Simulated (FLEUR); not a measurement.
**MnIr: parallel and opposed starts**

Wanted: the moments of MnIr and the energy of each order that was tried.

Calculated with FLEUR MaX-R8.1; PBE; all-electron FLAPW, Dirac cores, scalar-relativistic bands.

This is a report of a sequence of runs, with most program output left out.

## 1. The structure

It takes space group P4/mmm (No. 123, tetragonal). Conventional cell: a = 2.726 Å, b = 2.726 Å, c = 3.643 Å, α = 90.00°, β = 90.00°, γ = 90.00°. Mn has 8 Ir at 2.65 Å and 4 Mn at 2.73 Å nearest. Nearest to Ir lie 8 Mn at 2.65 Å and 4 Ir at 2.73 Å. Farther neighbours are not listed.

Structure file:

```xyz
2
Lattice="2.7259 0.0000 0.0000 0.0000 2.7259 0.0000 0.0000 0.0000 3.6430" Properties=species:S:1:pos:R:3 pbc="T T T"
Mn    1.3629    1.3629    1.8215
Ir    0.0000    0.0000    0.0000
```

## 2. Order 1, typed as ferro +

The parallel start is the test of whether parallel moments hold.

inpgen writes inp.xml from crystal.txt; cutoffs, mixing, functional, smearing and local orbitals are then set in the file. The k list default-1 (kpts.xml, not shown) is a Γ-centred 10×10×10 mesh; where the ranks do not divide the number of points, some are split in two of half the weight.

Contents of inp.xml:

```
<?xml version="1.0" encoding="UTF-8" standalone="no"?>
<fleurInput fleurInputVersion="0.39">
   <comment>
      MnIr
   </comment>
   <calculationSetup>
      <cutoffs Kmax="3.6" Gmax="10.8" GmaxXC="10.8" numbands="0"/>
      <scfLoop itmax="90" minDistance="0.00002" maxIterBroyd="15" imix="Anderson" alpha="0.05" precondParam="0.0" spinf="2.0" sdNocoIR="T"/>
      <coreElectrons ctail="T" frcor="F" kcrel="0" coretail_lmax="0"/>
      <xcFunctional name="pbe" relativisticCorrections="F"/>
      <magnetism jspins="2"/>
      <soc l_soc="F" theta="0.0" phi="0.0" spav="F"/>
      <expertModes spex="0" secvar="F"/>
      <geometryOptimization l_f="F" forcealpha="1.0" forcemix="BFGS" epsdisp="0.00001" epsforce="0.00001"/>
      <ldaU l_linMix="F" mixParam="0.05" spinf="1.0"/>
   </calculationSetup>
   <cell>
      <bzIntegration valenceElectrons="30.0" mode="hist" fermiSmearingEnergy="0.00183747">
         <kPointListSelection listName="default-1"/>
         <xi:include xmlns:xi="http://www.w3.org/2001/XInclude" href="kpts.xml"> </xi:include>
      </bzIntegration>
      <xi:include xmlns:xi="http://www.w3.org/2001/XInclude" href="sym.xml"> </xi:include>
      <bulkLattice scale="1.0">
         <bravaisMatrix>
            <row-1>    5.1511980964019504     0.0000000000000000     0.0000000000000000</row-1>
            <row-2>    0.0000000000000000     5.1511980964019504     0.0000000000000000</row-2>
            <row-3>    0.0000000000000000     0.0000000000000000     6.8842722719177996</row-3>
         </bravaisMatrix>
      </bulkLattice>
   </cell>
   <atomSpecies>
      <species name="Manganese 3.501" element="Mn" atomicNumber="25">
         <mtSphere radius="2.44" gridPoints="807" logIncrement="0.015"/>
         <atomicCutoffs lmax="10" lnonsphr="8"/>
         <electronConfig flipSpins="F">
            <coreConfig>(1s1/2) (2s1/2) (2p1/2) (2p3/2)</coreConfig>
            <valenceConfig>(3s1/2) (3p1/2) (3p3/2) (4s1/2) (3d3/2) (3d5/2)</valenceConfig>
            <stateOccupation state="(3d3/2)" spinUp="1.2505" spinDown="0.7495"/>
            <stateOccupation state="(3d5/2)" spinUp="3.0" spinDown="0.0"/>
         </electronConfig>
         <energyParameters s="4" p="4" d="3" f="4"/>
         <lo type="SCLO" l="0" n="3" eDeriv="0"/>
         <lo type="SCLO" l="1" n="3" eDeriv="0"/>
      </species>
      <species name="Iridium (Ir)" element="Ir" atomicNumber="77">
         <mtSphere radius="2.44" gridPoints="807" logIncrement="0.017"/>
         <atomicCutoffs lmax="10" lnonsphr="8"/>
         <electronConfig flipSpins="F">
            <coreConfig>(1s1/2) (2s1/2) (2p1/2) (2p3/2) (3s1/2) (3p1/2) (3p3/2) (4s1/2) (3d3/2) (3d5/2) (4p1/2) (4p3/2) (5s1/2) (4d3/2) (4d5/2) (4f5/2) (4f7/2)</coreConfig>
            <valenceConfig>(5p1/2) (5p3/2) (6s1/2) (5d3/2) (5d5/2)</valenceConfig>
            <stateOccupation state="(5d3/2)" spinUp="1.400000" spinDown="1.400000"/>
            <stateOccupation state="(5d5/2)" spinUp="2.100000" spinDown="2.100000"/>
         </electronConfig>
         <energyParameters s="6" p="6" d="5" f="5"/>
         <lo type="SCLO" l="1" n="5" eDeriv="0"/>
      </species>
   </atomSpecies>
   <atomGroups>
      <atomGroup species="Manganese 3.501">
         <relPos label="                   1">1.000/2.000 1.000/2.000 1.000/2.000</relPos>
         <force calculate="T" relaxXYZ="TTT"/>
      </atomGroup>
      <atomGroup species="Iridium (Ir)">
         <relPos label="                   2">.0000000000 .0000000000 .0000000000</relPos>
         <force calculate="T" relaxXYZ="TTT"/>
      </atomGroup>
   </atomGroups>
   <output dos="F" band="F" slice="F">
      <bandDOS minEnergy="-.5*Htr" maxEnergy="0.5*Htr" sigma="0.015" storeEVData="T"/>
      <plotting iplot="0" polar="F">
         <plot TwoD="T" vec1="  1.0  0.0  0.0" vec2="  0.0  1.0  0.0" vec3="  0.0  0.0  1.0" zero="  0.0  0.0  0.0" file="plot"/>
      </plotting>
      <moessbauerParams electricFieldGradient="F" isomerShift="F" coreHyperfine="F" valenceHyperfine="F"/>
   </output>
</fleurInput>
```

Contents of crystal.txt:

```
MnIr
&input film=F cartesian=F /
2.72589664150  0.00000000000  0.00000000000
0.00000000000  2.72589664150  0.00000000000
0.00000000000  0.00000000000  3.64300000000
1.8897261246
1.0 1.0 1.0

2
25 0.50000000000  0.50000000000  0.50000000000 : 3.501
77 0.00000000000  0.00000000000  0.00000000000

&kpt div1=10 div2=10 div3=10 gamma=T /
```

Command:

```sh
$ OMP_NUM_THREADS=1 inpgen -f crystal.txt > inpgen.log  # inp.xml is then edited as shown
$ OMP_NUM_THREADS=1 mpirun -n 4 fleur_MPI > fleur.log
```

Wall time 29 s (4 MPI ranks of AMD EPYC 9R45, shared host); peak memory 0.28 GiB.

Read from the output:

| Property | Result |
| --- | --- |
| free energy | -517473.7289 eV |
| program's band gap on this mesh (in a metal only a level spacing) | 0.001716 eV |
| magnetization | 2.509 μB |
| final state | ferromagnetic, with opposed induced moments |
| largest moment | 2.646 μB |

After 34 cycles the largest moment stands at 2.65 μB.

## 3. Run 2 (antiferro q=(1/2,1/2,0) +-)

An opposed order shows whether neighbours prefer unlike signs.

The cell is doubled to 4 atoms to hold this order. The mesh is halved along the doubled vector, so that both cells sample the same points. The k list default-1 (kpts.xml, not shown) is a Γ-centred 5×10×10 mesh.

Changes to inp.xml since step 2:

```diff
@@ -17,3 +17,3 @@
    <cell>
-      <bzIntegration valenceElectrons="30.0" mode="hist" fermiSmearingEnergy="0.00183747">
+      <bzIntegration valenceElectrons="60.0" mode="hist" fermiSmearingEnergy="0.00183747">
          <kPointListSelection listName="default-1"/>
@@ -24,4 +24,4 @@
          <bravaisMatrix>
-            <row-1>    5.1511980964019504     0.0000000000000000     0.0000000000000000</row-1>
-            <row-2>    0.0000000000000000     5.1511980964019504     0.0000000000000000</row-2>
+            <row-1>   10.3023961928039007     0.0000000000000000     0.0000000000000000</row-1>
+            <row-2>    5.1511980964019504     5.1511980964019504     0.0000000000000000</row-2>
             <row-3>    0.0000000000000000     0.0000000000000000     6.8842722719177996</row-3>
@@ -39,2 +39,15 @@
             <stateOccupation state="(3d5/2)" spinUp="3.0" spinDown="0.0"/>
+         </electronConfig>
+         <energyParameters s="4" p="4" d="3" f="4"/>
+         <lo type="SCLO" l="0" n="3" eDeriv="0"/>
+         <lo type="SCLO" l="1" n="3" eDeriv="0"/>
+      </species>
+      <species name="Manganese -3.501" element="Mn" atomicNumber="25">
+         <mtSphere radius="2.44" gridPoints="807" logIncrement="0.015"/>
+         <atomicCutoffs lmax="10" lnonsphr="8"/>
+         <electronConfig flipSpins="F">
+            <coreConfig>(1s1/2) (2s1/2) (2p1/2) (2p3/2)</coreConfig>
+            <valenceConfig>(3s1/2) (3p1/2) (3p3/2) (4s1/2) (3d3/2) (3d5/2)</valenceConfig>
+            <stateOccupation state="(3d3/2)" spinUp="0.7495" spinDown="1.2505"/>
+            <stateOccupation state="(3d5/2)" spinUp="0.0" spinDown="3.0"/>
          </electronConfig>
@@ -59,3 +72,7 @@
       <atomGroup species="Manganese 3.501">
-         <relPos label="                   1">1.000/2.000 1.000/2.000 1.000/2.000</relPos>
+         <relPos label="                   1">.0000000000 1.000/2.000 1.000/2.000</relPos>
+         <force calculate="T" relaxXYZ="TTT"/>
+      </atomGroup>
+      <atomGroup species="Manganese -3.501">
+         <relPos label="                   2">1.000/2.000 1.000/2.000 1.000/2.000</relPos>
          <force calculate="T" relaxXYZ="TTT"/>
@@ -63,3 +80,4 @@
       <atomGroup species="Iridium (Ir)">
-         <relPos label="                   2">.0000000000 .0000000000 .0000000000</relPos>
+         <relPos label="                   3">.0000000000 .0000000000 .0000000000</relPos>
+         <relPos label="                   4">1.000/2.000 .0000000000 .0000000000</relPos>
          <force calculate="T" relaxXYZ="TTT"/>
```

Contents of crystal.txt:

```
MnIr
&input film=F cartesian=F /
5.45179328300  0.00000000000  0.00000000000
2.72589664150  2.72589664150  0.00000000000
0.00000000000  0.00000000000  3.64300000000
1.8897261246
1.0 1.0 1.0

4
25 0.00000000000  0.50000000000  0.50000000000 : 3.501
25 0.50000000000  0.50000000000  0.50000000000 : -3.501
77 0.00000000000  0.00000000000  0.00000000000
77 0.50000000000  0.00000000000  0.00000000000

&kpt div1=5 div2=10 div3=10 gamma=T /
```

The job ended after 68 s (4 MPI ranks; peak memory 0.42 GiB).

Spin moment in the muffin-tin sphere by atom:

```
atom  spin moment in the muffin-tin sphere (μB)
 Mn1                                       2.89
 Mn2                                      -2.89
 Ir3                                       0.00
 Ir4                                       0.00
```

Numbers from this step:

| Quantity | Value |
| --- | --- |
| free energy | -1034948.3243 eV |
| program's band gap on this mesh (in a metal only a level spacing) | 9.18e-8 eV |
| magnetization | 0 μB |
| final state | antiferromagnetic |

It lies 433 meV a seeded atom under the first start, and its largest moment is 2.89 μB against 2.65 μB.

## 4. Order 3, typed as antiferro q=(0,1/2,0) +-

Reversing part of the moments tests the sign of the couplings between them.

This order needs a doubled cell of 4 atoms. The mesh is halved along the doubled vector, so that both cells sample the same points. The k list default-1 (kpts.xml, not shown) is a Γ-centred 10×5×10 mesh.

Changes to inp.xml since step 3:

```diff
@@ -24,4 +24,4 @@
          <bravaisMatrix>
-            <row-1>   10.3023961928039007     0.0000000000000000     0.0000000000000000</row-1>
-            <row-2>    5.1511980964019504     5.1511980964019504     0.0000000000000000</row-2>
+            <row-1>    5.1511980964019504     0.0000000000000000     0.0000000000000000</row-1>
+            <row-2>    0.0000000000000000    10.3023961928039007     0.0000000000000000</row-2>
             <row-3>    0.0000000000000000     0.0000000000000000     6.8842722719177996</row-3>
@@ -72,3 +72,3 @@
       <atomGroup species="Manganese 3.501">
-         <relPos label="                   1">.0000000000 1.000/2.000 1.000/2.000</relPos>
+         <relPos label="                   1">1.000/2.000 .0000000000 1.000/2.000</relPos>
          <force calculate="T" relaxXYZ="TTT"/>
@@ -80,4 +80,4 @@
       <atomGroup species="Iridium (Ir)">
-         <relPos label="                   3">.0000000000 .0000000000 .0000000000</relPos>
-         <relPos label="                   4">1.000/2.000 .0000000000 .0000000000</relPos>
+         <relPos label="                   3">.0000000000 -1.000/4.000 .0000000000</relPos>
+         <relPos label="                   4">.0000000000 1.000/4.000 .0000000000</relPos>
          <force calculate="T" relaxXYZ="TTT"/>
```

Contents of crystal.txt:

```
MnIr
&input film=F cartesian=F /
2.72589664150  0.00000000000  0.00000000000
0.00000000000  5.45179328300  0.00000000000
0.00000000000  0.00000000000  3.64300000000
1.8897261246
1.0 1.0 1.0

4
25 0.50000000000  0.25000000000  0.50000000000 : 3.501
25 0.50000000000  0.75000000000  0.50000000000 : -3.501
77 0.00000000000  0.00000000000  0.00000000000
77 0.00000000000  0.50000000000  0.00000000000

&kpt div1=10 div2=5 div3=10 gamma=T /
```

It took 70 s on 4 MPI ranks; peak memory 0.43 GiB.

Spin moment in the muffin-tin sphere by atom:

```
atom  spin moment in the muffin-tin sphere (μB)
 Mn1                                       2.71
 Mn2                                      -2.71
 Ir3                                       0.00
 Ir4                                       0.00
```

This step gave:

* free energy: -1034947.7253 eV
* program's band gap on this mesh (in a metal only a level spacing): 1.24e-5 eV
* magnetization: 0 μB
* final state: antiferromagnetic

It lies 134 meV a seeded atom under the first start, and its largest moment is 2.71 μB against 2.65 μB.

## 5. Order 4, typed as antiferro q=(1/2,1/2,1/2) +-

Another pattern of signs weighs the neighbour shells otherwise.

This order needs a doubled cell of 4 atoms. The mesh is halved along the doubled vector, so that both cells sample the same points. The k list default-1 (kpts.xml, not shown) is a Γ-centred 5×10×10 mesh.

Changes to inp.xml since step 4:

```diff
@@ -24,5 +24,5 @@
          <bravaisMatrix>
-            <row-1>    5.1511980964019504     0.0000000000000000     0.0000000000000000</row-1>
-            <row-2>    0.0000000000000000    10.3023961928039007     0.0000000000000000</row-2>
-            <row-3>    0.0000000000000000     0.0000000000000000     6.8842722719177996</row-3>
+            <row-1>   10.3023961928039007     0.0000000000000000     0.0000000000000000</row-1>
+            <row-2>    5.1511980964019504     5.1511980964019504     0.0000000000000000</row-2>
+            <row-3>    5.1511980964019504     0.0000000000000000     6.8842722719177996</row-3>
          </bravaisMatrix>
@@ -72,3 +72,3 @@
       <atomGroup species="Manganese 3.501">
-         <relPos label="                   1">1.000/2.000 .0000000000 1.000/2.000</relPos>
+         <relPos label="                   1">1.000/2.000 1.000/2.000 1.000/2.000</relPos>
          <force calculate="T" relaxXYZ="TTT"/>
@@ -76,3 +76,3 @@
       <atomGroup species="Manganese -3.501">
-         <relPos label="                   2">1.000/2.000 1.000/2.000 1.000/2.000</relPos>
+         <relPos label="                   2">.0000000000 1.000/2.000 1.000/2.000</relPos>
          <force calculate="T" relaxXYZ="TTT"/>
@@ -80,4 +80,4 @@
       <atomGroup species="Iridium (Ir)">
-         <relPos label="                   3">.0000000000 -1.000/4.000 .0000000000</relPos>
-         <relPos label="                   4">.0000000000 1.000/4.000 .0000000000</relPos>
+         <relPos label="                   3">-1.000/4.000 .0000000000 .0000000000</relPos>
+         <relPos label="                   4">1.000/4.000 .0000000000 .0000000000</relPos>
          <force calculate="T" relaxXYZ="TTT"/>
```

Contents of crystal.txt:

```
MnIr
&input film=F cartesian=F /
5.45179328300  0.00000000000  0.00000000000
2.72589664150  2.72589664150  0.00000000000
2.72589664150  0.00000000000  3.64300000000
1.8897261246
1.0 1.0 1.0

4
25 0.75000000000  0.50000000000  0.50000000000 : 3.501
25 0.25000000000  0.50000000000  0.50000000000 : -3.501
77 0.00000000000  0.00000000000  0.00000000000
77 0.50000000000  0.00000000000  0.00000000000

&kpt div1=5 div2=10 div3=10 gamma=T /
```

It took 75 s on 4 MPI ranks; peak memory 0.42 GiB.

This step gave:

- free energy: -1034947.8931 eV
- program's band gap on this mesh (in a metal only a level spacing): 0.004695 eV
- magnetization: 0 μB
- final state: antiferromagnetic
- largest moment: 2.518 μB

It lies 218 meV a seeded atom under the first start, and its largest moment is 2.52 μB against 2.65 μB.

## 6. Run 5 (no spin polarisation)

A spinless run gives the zero against which the gain from the moments is read.

The k list default-1 (kpts.xml, not shown) is a Γ-centred 10×10×10 mesh.

Contents of inp.xml:

```
<?xml version="1.0" encoding="UTF-8" standalone="no"?>
<fleurInput fleurInputVersion="0.39">
   <comment>
      MnIr
   </comment>
   <calculationSetup>
      <cutoffs Kmax="3.6" Gmax="10.8" GmaxXC="10.8" numbands="0"/>
      <scfLoop itmax="90" minDistance="0.00002" maxIterBroyd="15" imix="Anderson" alpha="0.05" precondParam="0.0" spinf="2.0" sdNocoIR="T"/>
      <coreElectrons ctail="T" frcor="F" kcrel="0" coretail_lmax="0"/>
      <xcFunctional name="pbe" relativisticCorrections="F"/>
      <magnetism jspins="1"/>
      <soc l_soc="F" theta="0.0" phi="0.0" spav="F"/>
      <expertModes spex="0" secvar="F"/>
      <geometryOptimization l_f="F" forcealpha="1.0" forcemix="BFGS" epsdisp="0.00001" epsforce="0.00001"/>
      <ldaU l_linMix="F" mixParam="0.05" spinf="1.0"/>
   </calculationSetup>
   <cell>
      <bzIntegration valenceElectrons="30.0" mode="hist" fermiSmearingEnergy="0.00183747">
         <kPointListSelection listName="default-1"/>
         <xi:include xmlns:xi="http://www.w3.org/2001/XInclude" href="kpts.xml"> </xi:include>
      </bzIntegration>
      <xi:include xmlns:xi="http://www.w3.org/2001/XInclude" href="sym.xml"> </xi:include>
      <bulkLattice scale="1.0">
         <bravaisMatrix>
            <row-1>    5.1511980964019504     0.0000000000000000     0.0000000000000000</row-1>
            <row-2>    0.0000000000000000     5.1511980964019504     0.0000000000000000</row-2>
            <row-3>    0.0000000000000000     0.0000000000000000     6.8842722719177996</row-3>
         </bravaisMatrix>
      </bulkLattice>
   </cell>
   <atomSpecies>
      <species name="Manganese (Mn)" element="Mn" atomicNumber="25">
         <mtSphere radius="2.44" gridPoints="807" logIncrement="0.015"/>
         <atomicCutoffs lmax="10" lnonsphr="8"/>
         <electronConfig flipSpins="F">
            <coreConfig>(1s1/2) (2s1/2) (2p1/2) (2p3/2)</coreConfig>
            <valenceConfig>(3s1/2) (3p1/2) (3p3/2) (4s1/2) (3d3/2) (3d5/2)</valenceConfig>
            <stateOccupation state="(3d3/2)" spinUp="1.000000" spinDown="1.000000"/>
            <stateOccupation state="(3d5/2)" spinUp="1.500000" spinDown="1.500000"/>
         </electronConfig>
         <energyParameters s="4" p="4" d="3" f="4"/>
         <lo type="SCLO" l="0" n="3" eDeriv="0"/>
         <lo type="SCLO" l="1" n="3" eDeriv="0"/>
      </species>
      <species name="Iridium (Ir)" element="Ir" atomicNumber="77">
         <mtSphere radius="2.44" gridPoints="807" logIncrement="0.017"/>
         <atomicCutoffs lmax="10" lnonsphr="8"/>
         <electronConfig flipSpins="F">
            <coreConfig>(1s1/2) (2s1/2) (2p1/2) (2p3/2) (3s1/2) (3p1/2) (3p3/2) (4s1/2) (3d3/2) (3d5/2) (4p1/2) (4p3/2) (5s1/2) (4d3/2) (4d5/2) (4f5/2) (4f7/2)</coreConfig>
            <valenceConfig>(5p1/2) (5p3/2) (6s1/2) (5d3/2) (5d5/2)</valenceConfig>
            <stateOccupation state="(5d3/2)" spinUp="1.400000" spinDown="1.400000"/>
            <stateOccupation state="(5d5/2)" spinUp="2.100000" spinDown="2.100000"/>
         </electronConfig>
         <energyParameters s="6" p="6" d="5" f="5"/>
         <lo type="SCLO" l="1" n="5" eDeriv="0"/>
      </species>
   </atomSpecies>
   <atomGroups>
      <atomGroup species="Manganese (Mn)">
         <relPos label="                   1">1.000/2.000 1.000/2.000 1.000/2.000</relPos>
         <force calculate="T" relaxXYZ="TTT"/>
      </atomGroup>
      <atomGroup species="Iridium (Ir)">
         <relPos label="                   2">.0000000000 .0000000000 .0000000000</relPos>
         <force calculate="T" relaxXYZ="TTT"/>
      </atomGroup>
   </atomGroups>
   <output dos="F" band="F" slice="F">
      <bandDOS minEnergy="-.5*Htr" maxEnergy="0.5*Htr" sigma="0.015" storeEVData="T"/>
      <plotting iplot="0" polar="F">
         <plot TwoD="T" vec1="  1.0  0.0  0.0" vec2="  0.0  1.0  0.0" vec3="  0.0  0.0  1.0" zero="  0.0  0.0  0.0" file="plot"/>
      </plotting>
      <moessbauerParams electricFieldGradient="F" isomerShift="F" coreHyperfine="F" valenceHyperfine="F"/>
   </output>
</fleurInput>
```

Contents of crystal.txt:

```
MnIr
&input film=F cartesian=F /
2.72589664150  0.00000000000  0.00000000000
0.00000000000  2.72589664150  0.00000000000
0.00000000000  0.00000000000  3.64300000000
1.8897261246
1.0 1.0 1.0

2
25 0.50000000000  0.50000000000  0.50000000000
77 0.00000000000  0.00000000000  0.00000000000

&kpt div1=10 div2=10 div3=10 gamma=T /
```

The job ended after 12 s (4 MPI ranks; peak memory 0.25 GiB).

Numbers from this step:

* free energy: -517473.5905 eV
* program's band gap on this mesh (in a metal only a level spacing): 0.002865 eV
* final state: non-magnetic (no spin polarisation)

It lies 138 meV a seeded atom over the first start.

(Part 1 of 2 ends here.)

[Logs and program files are shortened in this print: banners, set-up blocks, solver, clock and traceback lines can be left out without a mark of their own.]

[Logs are printed without paths, hosts, clocks, repeated set-up lines and the standing remarks that a program may print on its own settings, such as how far it seeks lower states.]

[Hosts, paths, dates, database ids (printed as entryN), source tags and the programs' standing remarks are cut or masked in the printed files.]

[Where a cell is said to come from a database of computed structures, the database is the Materials Project.]
